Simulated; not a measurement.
Rows from a G0W0 calculation on MgF2 (Sellaite) (G0W0 on PBE, plane waves, PAW; 4×4×6 mesh, 68 empty bands, screening to 60 eV), in eV. Spin-orbit coupling is left out.

| row | k | band | start | Σx | Σc at the solution | Vxc |
| --- | --- | --- | --- | --- | --- | --- |
| A | Γ | v1 | 2.439 | -32.474 | 5.341 | -24.421 |
| B | Γ | c2 | 14.731 | -5.705 | -3.316 | -10.839 |
| C | Γ | v2 | 2.120 | -32.276 | 5.248 | -24.367 |
| D | Γ | c1 | 9.574 | -7.492 | -3.042 | -12.103 |

**Question.** Work out each quasiparticle level and how far it moved.

The quasiparticle equation reads E = start + Σx + Σc(E) − Vxc.

| row | E (eV) | shift (eV) |
| --- | --- | --- |
| A | -0.273 | −2.712 |
| B | 16.549 | +1.818 |
| C | -0.541 | −2.661 |
| D | 11.144 | +1.570 |

The gap over the computed points goes from 7.13 eV to 11.42 eV.

Limits: not at the basis limit.

Cost of the run (G0W0, PBE, MgF2, 6 atoms, k-mesh 4×4×6, cutoff 420 eV, 68 empty bands, screening cutoff 60 eV, contour deformation): 8.5 s of wall time on 1 × NVIDIA H100 80GB HBM3 (shared by up to 6 runs) with 3 threads of AMD EPYC 7R13 (Zen 3), shared host.

[Runs of the session that timed out or met a known fault of the program may be left out.]

[Cells called generated may have been cut or substituted from an entry of the Crystallography Open Database or the Materials Project.]

[Hosts, paths, dates, database ids (printed as entryN), source tags and the programs' standing remarks are cut or masked in the printed files.]
